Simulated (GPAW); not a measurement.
**A GW run on ZrSe2 (P-3m1) in GPAW, with inputs changed**

Aim: change inputs of a GW run on ZrSe2 (P-3m1) and see what moves.

Program: GPAW 26.7.0. Level of theory: LDA and many-body steps on it, plane waves. Results are calculated unless marked as measured.

The database entry behind the starting cell differs from later determinations by our own check (c about 0.8 % long), so it need not match the best structure at ambient conditions.

### 1. Set-up

Symmetry: P-3m1, No. 164, trigonal system. Conventional cell: a = 3.798 Å, b = 3.798 Å, c = 6.192 Å, α = 90.00°, β = 90.00°, γ = 120.00°. Zr has 6 Se at 2.68 Å nearest. Se has 3 Zr at 2.68 Å nearest. Farther neighbours and most contacts between anions are not listed.

Structure file:

```xyz
3
Lattice="3.7980 0.0000 0.0000 -1.8990 3.2892 0.0000 0.0000 0.0000 6.1920" Properties=species:S:1:pos:R:3 pbc="T T T"
Zr    0.0000    0.0000    0.0000
Se    0.0000    2.1928    1.5480
Se    1.8990    1.0964    4.6440
```

The cell and positions come from the Crystallography Open Database and are kept as given unless a step says otherwise.

### 2. Base

This step: GPAW 26.7.0; G0W0 on LDA, plane waves, PAW.

Now the one-shot GW correction: screening in the RPA, then the self-energy of the levels asked for.

The input, run.py:

```python
import json
import numpy as np
from gpaw.mpi import world
from gpaw.response.g0w0 import G0W0

gw = G0W0('full.gpw',
    filename='gw',
    kpts=[0, 3],
    bands=(10, 14),
    ecut=100,
    nbands=175,
    integrate_gamma='WS',
    ppa=True)
gw.calculate()
res = {mode: {k: v for k, v in r.items() if k != 'sigma_eskwn'}
       for mode, r in gw.all_results.items()}

if world.rank == 0:
    with open('result.json', 'w') as f:
        json.dump(res, f, default=lambda x: x.tolist())
```

The run is started by

```
> mpirun -n 4 gpaw python run.py
```

Numbers of over 12 decimals in the logs are rounded to 6 here.

What it wrote:

```text
Using integrator: PointIntegrator
FrequencyGridDescriptor(from 0.000+0.000j to 0.000+27.211j eV, 2 points)
Nonperiodic BCs:  [False False False]
Using integrator: PointIntegrator
FrequencyGridDescriptor(from 0.000+0.000j to 0.000+27.211j eV, 2 points)
Nonperiodic BCs:  [False False False]
  ___  _ _ _
 |   || | | |
 | | || | | |
 |__ ||_____|
 |___|

BZ k-points: Symmetries present (total): 12

  [... matrices ...]
18 k-points: 3 x 3 x 2 Monkhorst-Pack grid + [0.000000,0.000000,1/4]
6 k-points in the irreducible part of the Brillouin zone
       k-points in crystal coordinates                weights
   0:     0.00000000    0.00000000    0.00000000          1/18
   1:     0.00000000    0.00000000    0.50000000          1/18
   2:     0.33333333    0.00000000    0.00000000          6/18
   3:     0.33333333    0.00000000    0.50000000          6/18
   4:     0.33333333    0.33333333    0.00000000          2/18
   5:     0.33333333    0.33333333    0.50000000          2/18

Distributing spins, k-points and bands (1 x 2 x 4) over 4 processes
Number of blocks: 1

Quasi particle states:
k-points (IBZ indices): [0, 3]
Band range: (10, 14)
  [... matrices ...]
Computational parameters:
Plane wave cut-off: 100 eV
Number of bands: 175
Coulomb cutoff: None
Broadening: 0.1 eV

fxc modes: GW
Kernel: RPA
Using Godby-Needs plasmon-pole approximation:
  Fitting energy: i*E0, E0 = 1.000 Hartree
Summing all q:

Calculating screened Coulomb potential
No Coulomb truncation
FrequencyGridDescriptor(from 0.000+0.000j to 0.000+27.211j eV, 2 points)
Removing empty qpoint cache files...

Calculating chi0 body with:
    Ground state adapter containing:
    Number of spins: 1
    Number of kpoints: 18
    Number of irreducible kpoints: 6
    Number of completely occupied states: 12
    Number of partially occupied states: 12
    Occupied states memory: 2.34375 M / cpu

    Linear response parametrization:
    q_c: [0.0, 0.0, 0.0]
    Number of frequency points: 2
    Planewave cutoff: 100.0
    Number of bands: 175
    Number of planewaves: 161
    Broadening (eta): 1e-06
    comm.size: 4
    kncomm.size: 4
    blockcomm.size: 1

    Memory estimate of potentially large arrays:
        chi0_wGG: 0.791046 M / cpu
Integrating chi0 body.

Symmetries of q_c:
    Direct symmetries (Uq -> q): 12
    Indirect symmetries (TUq -> q): 0
In total 12 allowed symmetries.

  [... matrices ...]
6 groups of equivalent kpoints. 66.666667% reduction.

Integral kind: response function
Integrating chi0 head and wings.

Symmetries of q_c:
    Direct symmetries (Uq -> q): 12
    Indirect symmetries (TUq -> q): 0
In total 12 allowed symmetries.

  [... matrices ...]
6 groups of equivalent kpoints. 66.666667% reduction.

Integral kind: response function wings

Calculating chi0 body with:
    Ground state adapter containing:
    Number of spins: 1
    Number of kpoints: 18
    Number of irreducible kpoints: 6
    Number of completely occupied states: 12
    Number of partially occupied states: 12
    Occupied states memory: 2.34375 M / cpu

[... the further q-points ...]

Results:
f:      Occupation numbers
eps:     KS-eigenvalues [eV]
vxc:     KS vxc [eV]
exx:     Exact exchange [eV]
sigma:   Self-energies [eV]
dsigma:  Self-energy derivatives
Z:       Renormalization factors
qp:      QP-energies [eV]

k-point 0 (0): (0.000, 0.000, 0.000)                GW
band       f     eps     vxc     exx   sigma  dsigma       Z      qp
                                                                   GW
  10   1.000   5.303 -16.066 -17.973   1.739  -0.279   0.782   5.171
  11   1.000   5.353 -15.796 -17.411   1.535  -0.281   0.781   5.291
  12   0.000   6.321 -16.225 -10.151  -4.762  -0.289   0.776   7.338
  13   0.000   6.321 -16.225 -10.151  -4.762  -0.289   0.776   7.338

k-point 1 (3): (0.333, 0.000, 0.500)                GW
band       f     eps     vxc     exx   sigma  dsigma       Z      qp
                                                                   GW
  10   1.000   4.212 -15.389 -17.422   1.818  -0.286   0.778   4.044
  11   1.000   4.257 -15.020 -17.127   1.891  -0.287   0.777   4.090
  12   0.000   5.872 -14.970  -9.698  -4.256  -0.280   0.781   6.667
  13   0.000   7.675 -17.497 -10.941  -5.127  -0.303   0.768   8.771
```

Run time: 13 s. Hardware: 4 MPI ranks of Intel Xeon 6975P-C (Granite Rapids), shared host; peak memory 1.3 GiB; 51 s of CPU time.

Numbers from this step:

```yaml
g0w0_gap_on_the_points_computed: 1.376 eV
least_direct_g0w0_gap_on_the_computed_points: 2.048 eV
z_at_the_valence_top: 0.7808
z_at_the_conduction_bottom: 0.7814
starting_gap_on_the_mesh: 0.5194 eV
k_of_the_valence_top: 0, 0, 0
k_of_the_conduction_bottom: 0.3333, 0, 0.5
```

The gap on the mesh goes from 0.52 eV to 1.38 eV, a correction of +0.86 eV.

### 3. Treatment of q = 0

Edit run.py of step 2 so:

```diff
@@ -11,3 +11,3 @@
     nbands=175,
-    integrate_gamma='WS',
+    integrate_gamma='reciprocal',
     ppa=True)
```

The run is started by

```
> mpirun -n 4 gpaw python run.py
```

What it wrote:

```text
Using integrator: PointIntegrator
FrequencyGridDescriptor(from 0.000+0.000j to 0.000+27.211j eV, 2 points)
Nonperiodic BCs:  [False False False]
Using integrator: PointIntegrator
FrequencyGridDescriptor(from 0.000+0.000j to 0.000+27.211j eV, 2 points)
Nonperiodic BCs:  [False False False]
  ___  _ _ _
 |   || | | |
 | | || | | |
 |__ ||_____|
 |___|

BZ k-points: Symmetries present (total): 12

  [... matrices ...]
18 k-points: 3 x 3 x 2 Monkhorst-Pack grid + [0.000000,0.000000,1/4]
6 k-points in the irreducible part of the Brillouin zone
       k-points in crystal coordinates                weights
   0:     0.00000000    0.00000000    0.00000000          1/18
   1:     0.00000000    0.00000000    0.50000000          1/18
   2:     0.33333333    0.00000000    0.00000000          6/18
   3:     0.33333333    0.00000000    0.50000000          6/18
   4:     0.33333333    0.33333333    0.00000000          2/18
   5:     0.33333333    0.33333333    0.50000000          2/18

Distributing spins, k-points and bands (1 x 2 x 4) over 4 processes
Number of blocks: 1

Quasi particle states:
k-points (IBZ indices): [0, 3]
Band range: (10, 14)
  [... matrices ...]
Computational parameters:
Plane wave cut-off: 100 eV
Number of bands: 175
Coulomb cutoff: None
Broadening: 0.1 eV

fxc modes: GW
Kernel: RPA
Using Godby-Needs plasmon-pole approximation:
  Fitting energy: i*E0, E0 = 1.000 Hartree
Summing all q:

Calculating screened Coulomb potential
No Coulomb truncation
FrequencyGridDescriptor(from 0.000+0.000j to 0.000+27.211j eV, 2 points)
Removing empty qpoint cache files...

Calculating chi0 body with:
    Ground state adapter containing:
    Number of spins: 1
    Number of kpoints: 18
    Number of irreducible kpoints: 6
    Number of completely occupied states: 12
[...]
q_c: [0.0, 0.0, 0.0]
    Number of frequency points: 2
    Planewave cutoff: 100.0
    Number of bands: 175
    Number of planewaves: 161
    Broadening (eta): 1e-06
    comm.size: 4
    kncomm.size: 4
    blockcomm.size: 1

    Memory estimate of potentially large arrays:
        chi0_wGG: 0.791046 M / cpu
Integrating chi0 body.

Symmetries of q_c:
    Direct symmetries (Uq -> q): 12
    Indirect symmetries (TUq -> q): 0
In total 12 allowed symmetries.

  [... matrices ...]
6 groups of equivalent kpoints. 66.666667% reduction.

Integral kind: response function
Integrating chi0 head and wings.

Symmetries of q_c:
    Direct symmetries (Uq -> q): 12
    Indirect symmetries (TUq -> q): 0
In total 12 allowed symmetries.

  [... matrices ...]
6 groups of equivalent kpoints. 66.666667% reduction.

Integral kind: response function wings

Calculating chi0 body with:
    Ground state adapter containing:
    Number of spins: 1
    Number of kpoints: 18
    Number of irreducible kpoints: 6
    Number of completely occupied states: 12
    Number of partially occupied states: 12
    Occupied states memory: 2.34375 M / cpu

[... the further q-points ...]

Results:
f:      Occupation numbers
eps:     KS-eigenvalues [eV]
vxc:     KS vxc [eV]
exx:     Exact exchange [eV]
sigma:   Self-energies [eV]
dsigma:  Self-energy derivatives
Z:       Renormalization factors
qp:      QP-energies [eV]

k-point 0 (0): (0.000, 0.000, 0.000)                GW
band       f     eps     vxc     exx   sigma  dsigma       Z      qp
                                                                   GW
  10   1.000   5.303 -16.066 -17.973   1.697  -0.276   0.784   5.138
  11   1.000   5.353 -15.796 -17.411   1.501  -0.277   0.783   5.264
  12   0.000   6.321 -16.225 -10.151  -4.695  -0.285   0.778   7.393
[...]
k-point 1 (3): (0.333, 0.000, 0.500)                GW
band       f     eps     vxc     exx   sigma  dsigma       Z      qp
                                                                   GW
[...]
12   0.000   5.872 -14.970  -9.698  -4.198  -0.276   0.784   6.715
  13   0.000   7.675 -17.497 -10.941  -5.058  -0.298   0.770   8.828
```

Wall time 15 s (4 MPI ranks); peak memory 1.2 GiB; 60 s of CPU time.

Numbers from this step:

```
G0W0 gap on the points computed              : 1.451 eV
least direct G0W0 gap on the computed points : 2.129 eV
Z at the valence top                         : 0.7829
Z at the conduction bottom                   : 0.7838
starting gap on the mesh                     : 0.5194 eV
k of the valence top                         : 0, 0, 0
k of the conduction bottom                   : 0.3333, 0, 0.5
```

Against G0W0 in GPAW (3×3×2 mesh, 175 bands, screening to 100 eV, Godby-Needs plasmon pole), the gap moves by +0.075 eV.

### 4. Low response cutoff

Edit run.py of step 3 so:

```diff
@@ -9,5 +9,5 @@
     bands=(10, 14),
-    ecut=100,
+    ecut=10,
     nbands=175,
-    integrate_gamma='reciprocal',
+    integrate_gamma='WS',
     ppa=True)
```

The run is started by

```
> mpirun -n 4 gpaw python run.py
```

What it wrote:

```text
Using integrator: PointIntegrator
FrequencyGridDescriptor(from 0.000+0.000j to 0.000+27.211j eV, 2 points)
Nonperiodic BCs:  [False False False]
Using integrator: PointIntegrator
FrequencyGridDescriptor(from 0.000+0.000j to 0.000+27.211j eV, 2 points)
Nonperiodic BCs:  [False False False]
  ___  _ _ _
 |   || | | |
 | | || | | |
 |__ ||_____|
 |___|

BZ k-points: Symmetries present (total): 12

  [... matrices ...]
18 k-points: 3 x 3 x 2 Monkhorst-Pack grid + [0.000000,0.000000,1/4]
6 k-points in the irreducible part of the Brillouin zone
       k-points in crystal coordinates                weights
   0:     0.00000000    0.00000000    0.00000000          1/18
   1:     0.00000000    0.00000000    0.50000000          1/18
   2:     0.33333333    0.00000000    0.00000000          6/18
   3:     0.33333333    0.00000000    0.50000000          6/18
   4:     0.33333333    0.33333333    0.00000000          2/18
   5:     0.33333333    0.33333333    0.50000000          2/18

Distributing spins, k-points and bands (1 x 2 x 4) over 4 processes
Number of blocks: 1

Quasi particle states:
k-points (IBZ indices): [0, 3]
Band range: (10, 14)
  [... matrices ...]
Computational parameters:
Plane wave cut-off: 10 eV
Number of bands: 175
Coulomb cutoff: None
Broadening: 0.1 eV

fxc modes: GW
Kernel: RPA
Using Godby-Needs plasmon-pole approximation:
  Fitting energy: i*E0, E0 = 1.000 Hartree
Summing all q:

Calculating screened Coulomb potential
No Coulomb truncation
FrequencyGridDescriptor(from 0.000+0.000j to 0.000+27.211j eV, 2 points)
Removing empty qpoint cache files...

Calculating chi0 body with:
    Ground state adapter containing:
    Number of spins: 1
    Number of kpoints: 18
    Number of irreducible kpoints: 6
    Number of completely occupied states: 12
[...]
q_c: [0.0, 0.0, 0.0]
    Number of frequency points: 2
    Planewave cutoff: 10.0
    Number of bands: 175
    Number of planewaves: 3
    Broadening (eta): 1e-06
    comm.size: 4
    kncomm.size: 4
    blockcomm.size: 1

    Memory estimate of potentially large arrays:
        chi0_wGG: 0.000274658 M / cpu
Integrating chi0 body.

Symmetries of q_c:
    Direct symmetries (Uq -> q): 12
    Indirect symmetries (TUq -> q): 0
In total 12 allowed symmetries.

  [... matrices ...]
6 groups of equivalent kpoints. 66.666667% reduction.

Integral kind: response function
Integrating chi0 head and wings.

Symmetries of q_c:
    Direct symmetries (Uq -> q): 12
    Indirect symmetries (TUq -> q): 0
In total 12 allowed symmetries.

  [... matrices ...]
6 groups of equivalent kpoints. 66.666667% reduction.

Integral kind: response function wings

Calculating chi0 body with:
    Ground state adapter containing:
    Number of spins: 1
    Number of kpoints: 18
    Number of irreducible kpoints: 6
    Number of completely occupied states: 12
    Number of partially occupied states: 12
    Occupied states memory: 2.34375 M / cpu

[... the further q-points ...]

Results:
f:      Occupation numbers
eps:     KS-eigenvalues [eV]
vxc:     KS vxc [eV]
exx:     Exact exchange [eV]
sigma:   Self-energies [eV]
dsigma:  Self-energy derivatives
Z:       Renormalization factors
qp:      QP-energies [eV]

k-point 0 (0): (0.000, 0.000, 0.000)                GW
band       f     eps     vxc     exx   sigma  dsigma       Z      qp
                                                                   GW
  10   1.000   5.303 -16.066 -17.973   2.387  -0.205   0.830   5.700
  11   1.000   5.353 -15.796 -17.411   2.206  -0.205   0.830   5.844
  12   0.000   6.321 -16.225 -10.151  -3.615  -0.228   0.814   8.323
[...]
k-point 1 (3): (0.333, 0.000, 0.500)                GW
band       f     eps     vxc     exx   sigma  dsigma       Z      qp
                                                                   GW
[...]
12   0.000   5.872 -14.970  -9.698  -3.280  -0.222   0.819   7.503
  13   0.000   7.675 -17.497 -10.941  -3.945  -0.238   0.808   9.784
```

Run time: 10 s. Hardware: 4 MPI ranks; peak memory 1.3 GiB.

Numbers from this step:

* G0W0 gap on the points computed: 1.659 eV
* least direct G0W0 gap on the computed points: 2.479 eV
* Z at the valence top: 0.8298
* Z at the conduction bottom: 0.8186
* starting gap on the mesh: 0.5194 eV
* k of the valence top: 0, 0, 0
* k of the conduction bottom: 0.3333, 0, 0.5

(Continued in part 2 of 2.)

[Paths, hosts, dates, memory and timing lines, banners, echoed tables and standing remarks are left out of the program output.]

[Logs are printed without paths, hosts, clocks, repeated set-up lines and the standing remarks that a program may print on its own settings, such as how far it seeks lower states.]

[Runs of the session that timed out or met a known fault of the program may be left out.]

[Hosts, paths, dates, database ids (printed as entryN), source tags and the programs' standing remarks are cut or masked in the printed files.]
